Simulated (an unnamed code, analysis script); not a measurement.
# MnTlO2: magnetic anisotropy by several levels

Aim: the energy of MnTlO2 against the direction of its moments, and how it hangs on mesh and method.

Method: RPBE with U = 4 eV on Mn d, PAW set soft_2 (files made for PBE), in the unnamed code.

This account leaves out most program logs.

### Step 1. Set-up

The structure is trigonal, space group P-3m1 (No. 164). The conventional cell has a = 3.611 Å, b = 3.611 Å, c = 6.983 Å, α = 90.00°, β = 90.00°, γ = 120.00°. Nearest to Mn lie 6 O at 2.45 Å. Nearest to Tl lie 6 O at 3.04 Å. Nearest to O lie 3 Mn at 2.45 Å. Invented: TlCrTe2 (P-3m1) with Mn for Cr, O for Te. Farther neighbours and most contacts between anions are not listed.

The cell was made by swapping elements in a known structure type, so the compound is hypothetical in this form.

### Step 2. Two spin channels first

First a free collinear run, to see which state the typed moments lead to.

input.yaml

```yaml
crystal:
  lattice:
    - [3.610625, 0.0, 0.0]
    - [-1.805312, 3.126893, 0.0]
    - [0.0, 0.0, 6.983358]
  atoms:
    - { symbol: Mn, position: [0.0, 0.0, 0.5], spin: 4.5 }
    - { symbol: Tl, position: [0.0, 0.0, 0.0] }
    - { symbol: O, position: [0.66666667, 0.33333333, 0.68330262] }
    - { symbol: O, position: [0.33333333, 0.66666667, 0.31669738] }
magnetization:
  spin_polarized: true
kpoints:
  mp_grid: { grid: [6, 6, 3] }
hamiltonian:
  xc: rpbe
  hubbard: { sites: [{ species: Mn, l: d, u_eff: 4.0 }] }
scf:
  occupations: { method: gaussian, width: 0.02 }
  max_iter: 120
  convergence: { dr2_threshold: 1.0e-08 }
```

On the command line:

```
dft run input.yaml --threads 1 --pin off --max-ram 3072MiB --backend cpu --events-out ev --progress --plain --runs-dir out
```

Wall time 11 s (1 thread of Arm Neoverse N1, shared host); peak memory 0.38 GiB.

Spin moment in the atom's sphere by atom:

```csv
atom,spin moment in the atom's sphere (μB)
Mn1,4.42
Tl2,0.00
O3,-0.43
O4,-0.43
```

Tables count atoms from 1; parts of the log count from 0.

The run ends ferromagnetic on the main sites, with smaller opposed moments on others, with a net moment of 4 μB a cell. With one Mn atom carrying the moment, parallel order of its images is forced by the cell, not found.

### Step 3. Mesh refined

Levels at the Fermi energy are partly filled, so moments and energy differences can hang on the k-mesh, and the state is solved again on a denser one.

input.yaml, the sections that differ from step 2:

```yaml
crystal:
  lattice:
    - [3.610625, 0.0, 0.0]
    - [-1.805312, 3.126893, 0.0]
    - [0.0, 0.0, 6.983358]
  atoms:
    - { symbol: Mn, position: [0.0, 0.0, 0.5], spin: 4.42 }
    - { symbol: Tl, position: [0.0, 0.0, 0.0] }
    - { symbol: O, position: [0.66666667, 0.33333333, 0.68330262] }
    - { symbol: O, position: [0.33333333, 0.66666667, 0.31669738] }
kpoints:
  mp_grid: { grid: [12, 12, 6] }
basis:
  ecutwfc: 420.0
checkpoint:
  read: start
  write: ck
  compress: false
  write_wavefunctions: false
  write_every: 100000
# magnetization, hamiltonian, scf: as in step 2
```

Wall time 36 s (1 thread); peak memory 0.63 GiB.

Spin moment in the atom's sphere by atom:

```csv
atom,spin moment in the atom's sphere (μB)
Mn1,4.42
Tl2,-0.01
O3,-0.43
O4,-0.43
```

The run ends ferromagnetic on the main sites, with smaller opposed moments on others, with a net moment of 4 μB a cell, against 4 μB on the first mesh.

The folder named start holds the saved collinear state.

### Step 4. Moments along [001], mesh 8×8×4

Spin–orbit coupling ties the moments to the lattice. One self-consistent run is made for each direction, alike in all else, and the energies are subtracted.

input.yaml, the sections that differ from step 3:

```yaml
crystal:
  lattice:
    - [3.610625, 0.0, 0.0]
    - [-1.805312, 3.126893, 0.0]
    - [0.0, 0.0, 6.983358]
  atoms:
    - { symbol: Mn, position: [0.0, 0.0, 0.5], spin: 4.42, spin_axis: [0.0, 0.0, 1.0] }
    - { symbol: Tl, position: [0.0, 0.0, 0.0] }
    - { symbol: O, position: [0.66666667, 0.33333333, 0.68330262] }
    - { symbol: O, position: [0.33333333, 0.66666667, 0.31669738] }
kpoints:
  mp_grid: { grid: [8, 8, 4] }
hamiltonian:
  xc: rpbe
  hubbard: { sites: [{ species: Mn, l: d, u_eff: 4.0 }] }
  noncollinear_xc: locally_collinear
magnetization:
  noncollinear: true
  spin_orbit: true
output:
  hubbard: { sites: [{ species: Mn, l: d }] }
  write_density: true
  write_potential: true
  elf: true
  volumetric_format: npy
# scf, basis, checkpoint: as in step 3
```

Elapsed: 1.8 min, on 1 thread; peak memory 0.8 GiB.

It ends ferromagnetic, with 4.42 μB on the largest site.

Orbital moment of the d or f shell by atom:

```csv
atom,x (μB),y (μB),z (μB),size
Mn1,0.0000,0.0000,-0.0006,0.0006
```

### Step 5. Moments along [100], mesh 8×8×4

input.yaml: that of step 4 with these lines changed.

```diff
@@ -6,3 +6,3 @@
   atoms:
-    - { symbol: Mn, position: [0.0, 0.0, 0.5], spin: 4.42, spin_axis: [0.0, 0.0, 1.0] }
+    - { symbol: Mn, position: [0.0, 0.0, 0.5], spin: 4.42, spin_axis: [1.0, 0.0, 0.0] }
     - { symbol: Tl, position: [0.0, 0.0, 0.0] }
@@ -27,6 +27,2 @@
   hubbard: { sites: [{ species: Mn, l: d }] }
-  write_density: true
-  write_potential: true
-  elf: true
-  volumetric_format: npy
 checkpoint:
```

The job ended after 3.5 min (1 thread; peak memory 1.1 GiB).

It ends ferromagnetic, with 4.42 μB on the largest site.

### Step 6. Moments along [120], mesh 8×8×4

input.yaml: that of step 5 with these lines changed.

```diff
@@ -6,3 +6,3 @@
   atoms:
-    - { symbol: Mn, position: [0.0, 0.0, 0.5], spin: 4.42, spin_axis: [1.0, 0.0, 0.0] }
+    - { symbol: Mn, position: [0.0, 0.0, 0.5], spin: 4.42, spin_axis: [0.0, 1.0, 0.0] }
     - { symbol: Tl, position: [0.0, 0.0, 0.0] }
```

The job ended after 3.5 min (1 thread; peak memory 1.1 GiB).

It ends ferromagnetic, with 4.42 μB on the largest site.

### Step 7. Moments along [001], mesh 12×12×6

The anisotropy is a small difference of large sums over k, so the mesh is changed to 12×12×6.

input.yaml: that of step 6 with these lines changed.

```diff
@@ -6,3 +6,3 @@
   atoms:
-    - { symbol: Mn, position: [0.0, 0.0, 0.5], spin: 4.42, spin_axis: [0.0, 1.0, 0.0] }
+    - { symbol: Mn, position: [0.0, 0.0, 0.5], spin: 4.42, spin_axis: [0.0, 0.0, 1.0] }
     - { symbol: Tl, position: [0.0, 0.0, 0.0] }
@@ -11,3 +11,3 @@
 kpoints:
-  mp_grid: { grid: [8, 8, 4] }
+  mp_grid: { grid: [12, 12, 6] }
 hamiltonian:
```

The job ended after 3.8 min (1 thread; peak memory 1.2 GiB).

It ends ferromagnetic, with 4.42 μB on the largest site.

### Step 8. Force theorem on 12×12×6

The force theorem adds spin–orbit coupling to the states of one collinear run, with charge and longitudinal magnetisation frozen, and gives all directions at once.

input.yaml, the sections that differ from step 7:

```yaml
crystal:
  lattice:
    - [3.610625, 0.0, 0.0]
    - [-1.805312, 3.126893, 0.0]
    - [0.0, 0.0, 6.983358]
  atoms:
    - { symbol: Mn, position: [0.0, 0.0, 0.5], spin: 4.42 }
    - { symbol: Tl, position: [0.0, 0.0, 0.0] }
    - { symbol: O, position: [0.66666667, 0.33333333, 0.68330262] }
    - { symbol: O, position: [0.33333333, 0.66666667, 0.31669738] }
magnetization:
  spin_polarized: true
hamiltonian:
  xc: rpbe
  hubbard: { sites: [{ species: Mn, l: d, u_eff: 4.0 }] }
output:
  eigenstates:
    nscf_kmesh: { grid: [12, 12, 6] }
    top_band: c40
    magnetocrystalline_anisotropy: { directions: [[0.0, 0.0, 1.0], [1.0, 0.0, 0.0], [0.0, 1.0, 0.0]] }
checkpoint:
  read: start
# kpoints, scf, basis: as in step 7
```

Wall time 4.1 min (1 thread); peak memory 0.8 GiB.

magnetocrystalline_anisotropy.tsv:

```text
# direction_x	direction_y	direction_z	energy_mev	energy_tetrahedra_mev	beyond_first_order_mev	atom_0_mev	atom_1_mev	atom_2_mev	atom_3_mev	spread_mev	spread_tetrahedra_mev	orbital_0_along_direction_mub	orbital_1_along_direction_mub	orbital_2_along_direction_mub	orbital_3_along_direction_mub
# format = dft-magnetocrystalline-anisotropy/3
# nscf_kmesh_grid = 12 12 6
# nscf_kmesh_shift = 0 0 0
# n_bands = 60
# occupation_method = gaussian
# smearing_width_ev = 0.02
# xc_rung = gga
# a1_ang = 3.61063 -2.88675e-07 0
# a2_ang = -1.80531 3.12689 0
# a3_ang = 0 0 6.98336
# atom = 0 Mn 0 0 0.5
# atom = 1 Tl 0 0 0
# atom = 2 O 0.666667 0.333333 0.683303
# atom = 3 O 0.333333 0.666667 0.316697
# kernel_functional = own
# kernel_scale = 1.04034
# goldstone_residual = 0.0120527
# bands_end_over_fermi_ev = 31.1622
# easy_direction_run = 0
# easy_direction_tetrahedra = 0
0	0	1	0	0	0.000225128	0	0	0	0	0	0	-0.00244626	-0.0051869	-0.0038439	-0.0038439
1	0	0	0.161384	0.146802	0.000208318	0.028776	0.142358	0.00154487	0.00154487	0.0596679	0.0837254	-0.00180102	-0.00467796	-0.00409711	-0.00409711
0	1	0	0.161383	0.146662	0.000208327	0.0287767	0.142356	0.00154408	0.00154408	0.0596542	0.0851835	-0.00180098	-0.00467796	-0.0040972	-0.0040972
```

The spin–orbit runs not shown (2) differ from those above in the direction alone.

### Step 9. Another try

A test of how the program answers to a changed input.

input.yaml

```yaml
crystal:
  lattice:
    - [3.610625, 0.0, 0.0]
    - [-1.805312, 3.126893, 0.0]
    - [0.0, 0.0, 6.983358]
  atoms:
    - { symbol: Mn, position: [0.0, 0.0, 0.5], spin: 4.42, spin_axis: [0.0, 0.0, 1.0] }
    - { symbol: Tl, position: [0.0, 0.0, 0.0] }
    - { symbol: O, position: [0.66666667, 0.33333333, 0.68330262] }
    - { symbol: O, position: [0.33333333, 0.66666667, 0.31669738] }
kpoints:
  mp_grid: { grid: [8, 8, 4] }
hamiltonian:
  xc: rpbe
  hubbard: { sites: [{ species: Mn, l: d, u_eff: 4.0 }] }
  noncollinear_xc: locally_collinear
scf:
  occupations: { method: gaussian, width: 0.02 }
  max_iter: 120
  convergence: { dr2_threshold: 1.0e-08 }
basis:
  ecutwfc: "500 eV"
magnetization:
  noncollinear: true
  spin_orbit: true
output:
  hubbard: { sites: [{ species: Mn, l: d }] }
```

It took 2.1 min on 1 thread; peak memory 0.87 GiB.

Against the run that it repeats: basis.ecutwfc to "500 eV".

The net spin moment of the cell is 4.00 μB, against 4.00 μB in the run that it repeats (step 4), and the free energy moves by -3.5 meV an atom.

### Step 10. The ladder

Directions (Cartesian, up to a sign that does not matter): [001] = (0, 0, 1); [100] = (1, 0, 0); [120] = (0, 1, 0).

Energies by direction:

```csv
method,basis,mesh,smearing (eV),E [001] (meV/cell),E [100] (meV/cell),E [120] (meV/cell),cost of the runs that converged (core minutes)
self-consistent,PAW,8x8x4,0.02,0,0.1456,0.1458,8.864
self-consistent,PAW,12x12x6,0.02,0,0.1495,0.1495,21.46
force theorem,PAW,12x12x6,0.02,0,0.1614,0.1614,4.084
```

Atoms are numbered from 1 in the order of the input (the log counts from 0); those that repeat these sizes, with either sign, are left out. Spin and orbital moments of the d and f shells:

```csv
method,basis,mesh,direction,atom,shell spin along it (μB),orbital moment along it (μB)
self-consistent,PAW,8x8x4,[001],Mn no. 1,4.707,-6.00e-4
self-consistent,PAW,8x8x4,[100],Mn no. 1,4.707,-3.00e-4
self-consistent,PAW,8x8x4,[120],Mn no. 1,4.707,-3.00e-4
self-consistent,PAW,12x12x6,[001],Mn no. 1,4.707,-7.00e-4
self-consistent,PAW,12x12x6,[100],Mn no. 1,4.707,-3.00e-4
self-consistent,PAW,12x12x6,[120],Mn no. 1,4.707,-3.00e-4
```

### Step 11. Outcome

```yaml
easy_direction_among_those_tried_spin_orbit_part: [001]
hardest_less_easiest_direction_mesh_12x12x6: 0.149 meV a cell of 4 atoms
orbital_moment_of_mn_no_1_along_its_axis_moments_001: -7.0e-4 μB
```

What this shows: The easy direction among those tried is [001], by 0.149 meV a cell against the hardest one tried, on the mesh 12x12x6. All levels agree on the spin–orbit part's easy direction. E([100]) − E([001]) runs from 0.146 to 0.161 meV over the levels, while their cost spans 4.1 to 21 core minutes. On the mesh 12x12x6 the force theorem gives 0.161 meV for E([100]) − E([001]) where self-consistent runs give 0.149, at 0.19 times their cost. Under a U each direction can settle in its own orbital filling, and a small difference of fillings would enter these energies unseen. Magnetic dipole terms are not in these energies. Point dipoles of the size of the site spins, for a spherical sample, add -0.081 meV for «[100]» and -0.081 meV for «[120]» against «[001]», which leaves the lowest direction as it is. All of this holds for the ferromagnetic order, the only one run; whether the real compound orders so, or at all, is not tested, and the easy axis hangs on it. The state has partly filled levels, and there a U can create or enlarge moments.

[Logs and program files are shortened in this print: banners, set-up blocks, solver, clock and traceback lines can be left out without a mark of their own.]

[Logs are printed without paths, hosts, clocks, repeated set-up lines and the standing remarks that a program may print on its own settings, such as how far it seeks lower states.]

[Hosts, paths, dates, database ids (printed as entryN), source tags and the programs' standing remarks are cut or masked in the printed files.]
